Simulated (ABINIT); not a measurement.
# W (Tungsten): electron-phonon coupling, part 5 of 5

Wanted: the coupling constant λ of W (Tungsten) at ambient pressure.

ABINIT 10.8.3; DFT PBEsol, scalar-relativistic, plane waves, PseudoDojo norm-conserving pseudopotentials.

So far, electron-phonon coupling constant: step 10 (electron-phonon sums) 0.284. Also logarithmic mean frequency weighted by the coupling (K): step 10 215. The relaxed cell has a = 3.155 Å (conventional setting).

### 11. Electron-phonon sums

The same sum with Gaussians of 0.14 eV shows how far λ hangs on the way of summing.

The input, eph.abi:

```
# electron-phonon driver
optdriver 7
eph_task 1
getwfk_filepath "nscfo_WFK"
getddb_filepath "all_DDB"
getdvdb_filepath "all_DVDB"
ddb_ngqpt 4 4 4
eph_intmeth 1
eph_fsmear 0.005
eph_fsewin 0.15
symdynmat 0
dipdip 0
dipquad 0
quadquad 0
ph_ngqpt 12 12 12
ph_nqshift 1
ph_qshift 0.0 0.0 0.0
ph_intmeth 1
ph_smear 3.0 meV
ph_ndivsm 8
ph_nqpath 6
ph_qpath 
    0.0 0.0 0.0
    0.5 -0.5 0.5
    0.0 0.0 0.5
    0.0 0.0 0.0
    0.25 0.25 0.25
    0.5 -0.5 0.5
prtphdos 0

# basis, mesh and filling
ecut 31.0
ngkpt 24 24 24
nshiftk 1
shiftk 0.0 0.0 0.0
istwfk *1
occopt 7
tsmear 0.01
nband 13
nstep 100
diemac 1000000.0
prtebands 0
prtgsr 0

# cell and atoms
acell 3*1.0 Angstrom
rprim 
    -1.577495407 1.577495407 1.577495407
    1.577495407 -1.577495407 1.577495407
    1.577495407 1.577495407 -1.577495407
ntypat 1
znucl 74
natom 1
typat 1
xred 
    0.0 0.0 0.0
pp_dirpath "./pseudo"
pseudos "W.upf"
```

Started as:

```
$ OMP_NUM_THREADS=1 mpirun -n 8 abinit eph.abi > eph.log
```

eph.abo, the main output file:

```text
[banners, grids, parts of the stress and lines that vanish by symmetry left out]
- input  file    -> eph.abi
- output file    -> eph.abo
- root for input  files -> ephi
- root for output files -> epho

 Symmetries : space group Im -3 m (#229); Bravais cI (body-center cubic)
================================================================================
 Values of the parameters that define the memory need of the present run
     intxc =       0    ionmov =       0      iscf =       7    lmnmax =       8
     lnmax =       8     mgfft =      27  mpssoang =       4    mqgrid =    3001
     natom =       1  nloc_mem =       1    nspden =       1   nspinor =       1
    nsppol =       1      nsym =      48    n1xccc =    2501    ntypat =       1
    occopt =       7   xclevel =       2
-    mband =          13        mffmem =           1         mkmem =          52
       mpw =         911          nfft =       19683          nkpt =         413
================================================================================
================================================================================

--------------------------------------------------------------------------------
------------- Echo of variables that govern the present computation ------------
--------------------------------------------------------------------------------
-
- outvars: echo of selected default values
-   iomode0 =  0 , fftalg0 =312 , wfoptalg0 =  0
-
- outvars: echo of global parameters not present in the input file
-  max_nthreads =    1
-
 -outvars: echo values of preprocessed input variables --------
            acell      1.8897261259E+00  1.8897261259E+00  1.8897261259E+00 Bohr
              amu      1.83850000E+02
        ddb_ngqpt        4    4    4
           dipdip           0
          dipquad           0
             ecut      3.10000000E+01 Hartree
       eph_fsewin      1.50000000E-01 Hartree
       eph_fsmear      5.00000000E-03 Hartree
      eph_intmeth           1
-          fftalg         312
           istwfk        1    0    0    0    0    0    0    0    0    0
                         0    0    1    0    0    0    0    0    0    0
                         0    0    0    0    0    0    0    0    0    0
                         0    0    0    0    0    0    0    0    0    0
                         0    0    0    0    0    0    0    0    0    0
                       outvar_i_n : Printing only first  50 k-points.
              ixc     -116133
              kpt      0.00000000E+00  0.00000000E+00  0.00000000E+00
                       4.16666667E-02  0.00000000E+00  0.00000000E+00
                       8.33333333E-02  0.00000000E+00  0.00000000E+00
                       1.25000000E-01  0.00000000E+00  0.00000000E+00
                       [...]
                       outvar_i_n : Printing only first  50 k-points.
         kptrlatt       24    0    0      0   24    0      0    0   24
          kptrlen      1.23919268E+02
P           mkmem          52
            natom           1
            nband          13
            ngfft          27      27      27
             nkpt         413
            nstep         100
             nsym          48
           ntypat           1
              occ      2.000000  2.000000  2.000000  2.000000  2.000000  2.000000
                       2.000000  0.000000  0.000000  0.000000  0.000000  0.000000
                       0.000000
                       2.000000  2.000000  2.000000  2.000000  2.000000  2.000000
                       [...]
                       prtocc : prtvol=0, do not print more k-points.
           occopt           7
        optdriver           7
       ph_intmeth        1
        ph_ndivsm           8
         ph_ngqpt       12   12   12
        ph_nqpath           6
         ph_smear      1.10247967E-04 Hartree
        prtebands           0
           prtgsr           0
         prtphdos           0
         quadquad           0
            rprim     -1.5774954070E+00  1.5774954070E+00  1.5774954070E+00
                       1.5774954070E+00 -1.5774954070E+00  1.5774954070E+00
                       1.5774954070E+00  1.5774954070E+00 -1.5774954070E+00
          spgroup         229
        symdynmat        0
           symrel      1  0  0   0  1  0   0  0  1      -1  0  0   0 -1  0   0  0 -1
                      -1 -1 -1   0  0  1   0  1  0       1  1  1   0  0 -1   0 -1  0
                       0  1  0   1  0  0  -1 -1 -1       0 -1  0  -1  0  0   1  1  1
                       0  0  1  -1 -1 -1   1  0  0       0  0 -1   1  1  1  -1  0  0
                       [...]
            typat      1
              wtk        0.00007    0.00087    0.00087    0.00087    0.00087    0.00087
                         0.00087    0.00087    0.00087    0.00087    0.00087    0.00087
                         0.00043    0.00174    0.00347    0.00347    0.00347    0.00347
                         0.00347    0.00347    0.00347    0.00347    0.00347    0.00347
                       [...]
                       outvars : Printing only first  50 k-points.
            znucl       74.00000

================================================================================

 chkinp: Checking input parameters for consistency.

================================================================================
== DATASET  1 ==================================================================
-   mpi_nproc: 8, omp_nthreads: 1 (-1 if OMP is not activated)

--- !DatasetInfo
iteration_state: {dtset: 1, }
dimensions: {natom: 1, nkpt: 413, mband: 13, nsppol: 1, nspinor: 1, nspden: 1, mpw: 911, }
cutoff_energies: {ecut:  31.0, pawecutdg:  -1.0, }
electrons: {nelect:   1.40000000E+01, charge:   0.00000000E+00, occopt:   7.00000000E+00, tsmear:   1.00000000E-02, }
meta: {optdriver: 7, eph_task: 1, }
...

 mkfilename: getwfk from: nscfo_WFK

 mkfilename: getddb from: all_DDB

 mkfilename: getdvdb from: all_DVDB

- Reading GS states from WFK file: nscfo_WFK
- Reading DDB from file: all_DDB
- Reading DVDB from file: all_DVDB

  ==== Info on the Cryst% object ====
 Real(R)+Recip(G) space primitive vectors, cartesian coordinates (Bohr,Bohr^-1):
 R(1)= -2.9810343  2.9810343  2.9810343  G(1)=  0.0000000  0.1677270  0.1677270
 R(2)=  2.9810343 -2.9810343  2.9810343  G(2)=  0.1677270  0.0000000  0.1677270
 R(3)=  2.9810343  2.9810343 -2.9810343  G(3)=  0.1677270  0.1677270  0.0000000
 Unit cell volume ucvol=  1.0596462E+02 bohr^3
 Angles (23,13,12)=  1.09471221E+02  1.09471221E+02  1.09471221E+02 degrees
 Time-reversal symmetry is present
 Reduced atomic positions [iatom, xred, symbol]:
    1)    0.0000000  0.0000000  0.0000000   W

 DDB file with 8 blocks has been read.
- Cannot find dielectric tensor and Born effective charges in DDB file: all_DDB
 Values initialized with zeros.
- Cannot find quadrupole tensor in DDB file: all_DDB
 Values initialized with zeros.
       Homogeneous q point set in the B.Z.
 Grid q points  :       64
  1)   0.00000000E+00  0.00000000E+00  0.00000000E+00
  2)   2.50000000E-01  0.00000000E+00  0.00000000E+00
  3)   5.00000000E-01  0.00000000E+00  0.00000000E+00
  4)  -2.50000000E-01  0.00000000E+00  0.00000000E+00
  5)   0.00000000E+00  2.50000000E-01  0.00000000E+00
  6)   2.50000000E-01  2.50000000E-01  0.00000000E+00
  7)   5.00000000E-01  2.50000000E-01  0.00000000E+00
  8)  -2.50000000E-01  2.50000000E-01  0.00000000E+00
  9)   0.00000000E+00  5.00000000E-01  0.00000000E+00
 10)   2.50000000E-01  5.00000000E-01  0.00000000E+00
 11)   5.00000000E-01  5.00000000E-01  0.00000000E+00
 12)  -2.50000000E-01  5.00000000E-01  0.00000000E+00
 13)   0.00000000E+00 -2.50000000E-01  0.00000000E+00
 14)   2.50000000E-01 -2.50000000E-01  0.00000000E+00
[...]
58)   2.50000000E-01  5.00000000E-01 -2.50000000E-01
 59)   5.00000000E-01  5.00000000E-01 -2.50000000E-01
 60)  -2.50000000E-01  5.00000000E-01 -2.50000000E-01
 61)   0.00000000E+00 -2.50000000E-01 -2.50000000E-01
 62)   2.50000000E-01 -2.50000000E-01 -2.50000000E-01
 63)   5.00000000E-01 -2.50000000E-01 -2.50000000E-01
 64)  -2.50000000E-01 -2.50000000E-01 -2.50000000E-01

 The interatomic forces have been obtained

--- Pseudopotential description ------------------------------------------------
- pspini: atom type   1  psp file is ./pseudo/W.upf

   1.61191382E+02                                ecore*ucvol(ha*bohr**3)
--------------------------------------------------------------------------------

 Linear tetrahedron method.
 Mesh step:  10.0 (meV) with npts: 10489
 From emin: -59.9 to emax:  44.9 (eV)
 Number of k-points in the IBZ: 413
 Fermi level:   1.96928294E+01 (eV)
 Total electron DOS at Fermi level in states/eV:   3.98581019E-01
 Total number of electrons at eF:   14.0

- Writing electron DOS to file: epho_EDOS

 ==== Fermi surface info ====
 FS integration done with gaussian method and broadening:  0.1 (meV)
 Total number of k-points in the full mesh: 13824
 For spin: 1
    Number of BZ k-points close to the Fermi surface: 13805 [ 99.9 %]
    Maximum number of bands crossing the Fermi level: 6
    min band: 5
    Max band: 10

 q-point =    0.000000E+00    0.000000E+00    0.000000E+00
 Mode number    Frequency (Ha)  Linewidth (Ha)  Lambda(q,n)
    1        0.000000E+00    0.000000E+00    0.000000E+00
    2        0.000000E+00    0.000000E+00    0.000000E+00
    3        0.000000E+00    0.000000E+00    0.000000E+00

 q-point =    2.500000E-01    0.000000E+00    0.000000E+00
 Mode number    Frequency (Ha)  Linewidth (Ha)  Lambda(q,n)
    1        4.568603E-04    1.761034E-07    2.476189E-02
    2        4.600007E-04    5.480134E-07    7.600758E-02
    3        7.428993E-04    1.431505E-06    7.612300E-02

 q-point =    5.000000E-01    0.000000E+00    0.000000E+00
 Mode number    Frequency (Ha)  Linewidth (Ha)  Lambda(q,n)
    1        5.934406E-04    4.439889E-06    3.699990E-01
    2        6.857838E-04    9.195869E-07    5.738536E-02
    3        1.018131E-03    6.038570E-06    1.709658E-01

 q-point =    2.500000E-01    2.500000E-01    0.000000E+00
 Mode number    Frequency (Ha)  Linewidth (Ha)  Lambda(q,n)
    1        6.854415E-04    8.475338E-07    5.294184E-02
    2        7.680734E-04    6.096557E-07    3.032928E-02
    3        9.037381E-04    1.195503E-06    4.295842E-02

 q-point =    2.500000E-01    2.500000E-01    2.500000E-01
 Mode number    Frequency (Ha)  Linewidth (Ha)  Lambda(q,n)
    1        8.125360E-04    1.579516E-06    7.021364E-02
    2        8.125360E-04    1.579516E-06    7.021364E-02
[...]
q-point =   -2.500000E-01    2.500000E-01    2.500000E-01
 Mode number    Frequency (Ha)  Linewidth (Ha)  Lambda(q,n)
[...]
3        9.082913E-04    5.946439E-06    2.115385E-01

 q-point =    5.000000E-01    5.000000E-01    2.500000E-01
 Mode number    Frequency (Ha)  Linewidth (Ha)  Lambda(q,n)
    1        7.087034E-04    2.889628E-06    1.688480E-01
    2        8.496657E-04    2.236427E-06    9.091623E-02
    3        9.344584E-04    5.133373E-07    1.725304E-02

 q-point =    5.000000E-01    5.000000E-01    5.000000E-01
 Mode number    Frequency (Ha)  Linewidth (Ha)  Lambda(q,n)
    1        8.281115E-04    2.138862E-06    9.153516E-02
    2        8.281115E-04    2.138862E-06    9.153516E-02
    3        8.281115E-04    2.138868E-06    9.153541E-02

 lambda=   0.2584

== END DATASET(S) ==============================================================
================================================================================

 -outvars: echo values of variables after computation
            acell      1.8897261259E+00  1.8897261259E+00  1.8897261259E+00 Bohr
           etotal      0.0000000000E+00
            fcart      0.0000000000E+00  0.0000000000E+00  0.0000000000E+00
           strten      0.0000000000E+00  0.0000000000E+00  0.0000000000E+00
================================================================================
```

It took 2.3 min on 8 MPI ranks of Arm Neoverse V1, shared host; 18 min of CPU time.

This step gave:

* electron-phonon coupling constant: 0.2584
* logarithmic mean frequency weighted by the coupling: 223.2 K

Couplings of single modes at the solved wavevectors; frequencies and widths converted from Hartree. Mode couplings:

```tsv
q (fractions)	mode	frequency (cm⁻¹)	lambda	linewidth (GHz)
0.25 0 0	1	100.3	0.0248	1.16
0.25 0 0	2	101	0.076	3.61
0.25 0 0	3	163	0.0761	9.42
0.5 0 0	1	130.2	0.37	29.21
0.5 0 0	2	150.5	0.0574	6.05
0.5 0 0	3	223.5	0.171	39.73
0.25 0.25 0	1	150.4	0.0529	5.58
0.25 0.25 0	2	168.6	0.0303	4.01
0.25 0.25 0	3	198.3	0.043	7.87
0.25 0.25 0.25	1	178.3	0.0702	10.39
0.25 0.25 0.25	2	178.3	0.0702	10.39
0.25 0.25 0.25	3	178.3	0.0702	10.39
-0.25 0.25 0.25	1	129.4	0.2086	16.27
-0.25 0.25 0.25	2	129.4	0.2086	16.27
-0.25 0.25 0.25	3	199.3	0.2115	39.13
0.5 0.5 0.25	1	155.5	0.1688	19.01
0.5 0.5 0.25	2	186.5	0.0909	14.71
0.5 0.5 0.25	3	205.1	0.0173	3.38
0.5 0.5 0.5	1	181.7	0.0915	14.07
0.5 0.5 0.5	2	181.7	0.0915	14.07
0.5 0.5 0.5	3	181.7	0.0915	14.07
```

ω_log is not in the output file: it is worked out here from the mode couplings with the weights of the stars. The run also writes an interpolated α²F; it is smeared by 3 meV, which distorts soft spectra, and is not used here.

λ sums to 0.26 on the q mesh, where the acoustic modes at Γ count as zero, against 0.28 by tetrahedra; the strongest single coupling, 0.37, is that of mode 1 at q = (0.5 0 0).

### 12. Electron-phonon sums

The same sum with Gaussians of 0.27 eV shows how far λ hangs on the way of summing.

eph.abi: that of step 11 with these lines changed.

```diff
@@ -8,3 +8,3 @@
 eph_intmeth 1
-eph_fsmear 0.005
+eph_fsmear 0.01
 eph_fsewin 0.15
```

eph.abo, the main output file:

```text
[banners, grids, parts of the stress and lines that vanish by symmetry left out]
- input  file    -> eph.abi
- output file    -> eph.abo
- root for input  files -> ephi
[...]
Symmetries : space group Im -3 m (#229); Bravais cI (body-center cubic)
[...]
mpw =         911          nfft =       19683          nkpt =         413
[...]
== DATASET  1 ==================================================================
[...]
cutoff_energies: {ecut:  31.0, pawecutdg:  -1.0, }
[...]
Total number of k-points in the full mesh: 13824
[...]
lambda=   0.3854
[...]
fcart      0.0000000000E+00  0.0000000000E+00  0.0000000000E+00
           strten      0.0000000000E+00  0.0000000000E+00  0.0000000000E+00
================================================================================

[key lines of the parts left out:]
Fermi level:   1.96928294E+01 (eV)
```

It took 2.3 min on 8 MPI ranks; 18 min of CPU time.

This step gave:

```
electron-phonon coupling constant                   : 0.3854
logarithmic mean frequency weighted by the coupling : 218.7 K
```

Couplings of single modes at the solved wavevectors; frequencies and widths converted from Hartree. Mode couplings:

```tsv
q (fractions)	mode	frequency (cm⁻¹)	lambda	linewidth (GHz)
0.25 0 0	1	100.3	0.0565	2.64
0.25 0 0	2	101	0.1232	5.84
0.25 0 0	3	163	0.0949	11.74
0.5 0 0	1	130.2	0.6461	51.01
0.5 0 0	2	150.5	0.0514	5.42
0.5 0 0	3	223.5	0.1002	23.28
0.25 0.25 0	1	150.4	0.1005	10.58
0.25 0.25 0	2	168.6	0.0585	7.74
0.25 0.25 0	3	198.3	0.0646	11.82
0.25 0.25 0.25	1	178.3	0.085	12.57
0.25 0.25 0.25	2	178.3	0.085	12.57
0.25 0.25 0.25	3	178.3	0.085	12.57
-0.25 0.25 0.25	1	129.4	0.2319	18.08
-0.25 0.25 0.25	2	129.4	0.2319	18.08
-0.25 0.25 0.25	3	199.3	0.15	27.74
0.5 0.5 0.25	1	155.5	0.3196	35.99
0.5 0.5 0.25	2	186.5	0.1334	21.58
0.5 0.5 0.25	3	205.1	0.0507	9.93
0.5 0.5 0.5	1	181.7	0.3282	50.46
0.5 0.5 0.5	2	181.7	0.3282	50.46
0.5 0.5 0.5	3	181.7	0.3282	50.46
```

ω_log is not in the output file: it is worked out here from the mode couplings with the weights of the stars. The run also writes an interpolated α²F; it is smeared by 3 meV, which distorts soft spectra, and is not used here.

λ sums to 0.39 on the q mesh, where the acoustic modes at Γ count as zero, against 0.28 by tetrahedra; the strongest single coupling, 0.65, is that of mode 1 at q = (0.5 0 0).

### 13. The ways of summing compared

On a dense enough mesh, tetrahedra and narrow Gaussians give the same coupling.

λ by way of summing:

```tsv
Fermi-surface sums	lambda (q mesh)	ω_log (K)	CPU time (s)
tetrahedra	0.2843	214.6	357.3
Gaussian 0.005 Ha	0.2584	223.2	1087
Gaussian 0.01 Ha	0.3854	218.7	1098
```

An estimate of Tc was made after this but is left out: it hangs exponentially on λ, which these sums or this cell don't settle.

On the q mesh λ spans 0.26 to 0.39, so the value hangs on the way of summing and is not settled.

### 14. Results

| Quantity | Value |
| --- | --- |
| space group after relaxation | Im-3m |
| volume per atom | 15.7 Å³ |
| q mesh | 4×4×4 |
| lowest mode on the q mesh (acoustic ones at the zone centre apart) | 100.3 cm⁻¹ |
| zero-point energy per atom | 29.9 meV |
| heat capacity at 300 K | 23.7 J/(mol atoms K) |
| vibrational entropy at 300 K | 32.8 J/(mol atoms K) |
| electron-phonon coupling constant | 0.284 |
| logarithmic mean frequency weighted by the coupling | 214.6 K |
| density of states at the Fermi level | 0.399 states/eV/cell |
| imaginary modes on the q mesh | none |

These meshes don't fix the electron-phonon coupling of W (Tungsten): λ on the q mesh runs from 0.26 to 0.39 with the way of summing, weak coupling throughout. W (Tungsten) is dynamically stable on the 4×4×4 mesh; its spectrum reaches 224 cm⁻¹. These are harmonic frequencies at zero temperature: anharmonic shifts and linewidths and thermal expansion are left out. Spin-orbit coupling is left out, which can matter for the heavy elements here. In a metal the frequencies hang on the k mesh and the smearing, most of all near Kohn anomalies.

[Host names and launcher messages were left out of these logs when they were recorded.]

[Logs are printed without paths, hosts, clocks, repeated set-up lines and the standing remarks that a program may print on its own settings, such as how far it seeks lower states.]

[Hosts, paths, dates, database ids (printed as entryN), source tags and the programs' standing remarks are cut or masked in the printed files.]
